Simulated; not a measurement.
Consider EuCuSb, space group P6_3/mmc.

```
Eu Cu Sb
1.0
     4.51300    0.00000    0.00000
    -4.51300    7.81675    0.00000
     0.00000    0.00000    8.54600
Eu Cu Sb
4 4 4
Direct
  0.00000 0.00000 0.00000
  0.00000 0.50000 0.00000
  0.00000 0.00000 0.50000
  0.00000 0.50000 0.50000
  0.33333 0.33333 0.75000
  0.33333 0.83333 0.75000
  0.66667 0.16667 0.25000
  0.66667 0.66667 0.25000
  0.33333 0.33333 0.25000
  0.33333 0.83333 0.25000
  0.66667 0.16667 0.75000
  0.66667 0.66667 0.75000
```

Level of theory: PBEsol with U = 6 eV on Eu f; plane-wave spin-polarised DFT, collinear, default PAW files, self-consistent single point. Run with cutoff 420 eV, 10×5×6 k-mesh, Fermi-Dirac occupations, smearing width 0.05 eV, search for lower states off, initial order antiferro q=(0,1/2,0) +--+, supercell matrix ([1, 0, 0], [0, 2, 0], [0, 0, 1]), start orbitals atoms, starting moments 7 -7 -7 7 0 0 0 0 0 0 0 0 μB. Functional: PBEsol with U = 6 eV on Eu f. The cell is a database entry; whether it is the phase that this substance takes at low temperature was not checked, so the results belong to this structure alone. The program's own search for lower states was off in the run that this rests on. The 4f shell is half filled, so it carries no orbital moment to first order.

**Question.** What does the calculation give for the site moment?

By Hund's rule a half-filled 4f shell holds seven parallel spins, so Eu carries about 7 μB. Opposed moments of equal size cancel, so the cell has no net moment. Symmetry leaves 3 kinds of site among the 12 atoms, and equivalent atoms carry values of equal size. Of the site moment by atom, the largest in size is 6.94 μB, on Eu1.

Site moment by atom:

| atom | site moment (μB) |
| --- | --- |
| Eu1 | 6.94 |
| Eu2 | -6.94 |
| Eu3 | -6.94 |
| Eu4 | 6.94 |
| Cu5 | 0.00 |
| Cu6 | 0.00 |
| Cu7 | 0.00 |
| Cu8 | 0.00 |
| Sb9 | 0.00 |
| Sb10 | 0.00 |
| Sb11 | 0.00 |
| Sb12 | 0.00 |

Run time: 52 s on 8 threads of Arm Neoverse V1, shared host (SCF, PBEsol+U, spin-polarised, EuCuSb, 12 atoms, k-mesh 10×5×6, cutoff 420 eV).

[Logs and program files are shortened in this print: banners, set-up blocks, solver, clock and traceback lines can be left out without a mark of their own.]

[Logs are printed without paths, hosts, clocks, repeated set-up lines and the standing remarks that a program may print on its own settings, such as how far it seeks lower states.]

[Hosts, paths, dates, database ids (printed as entryN), source tags and the programs' standing remarks are cut or masked in the printed files.]

[Where a cell is said to come from a database of computed structures, the database is the Materials Project.]
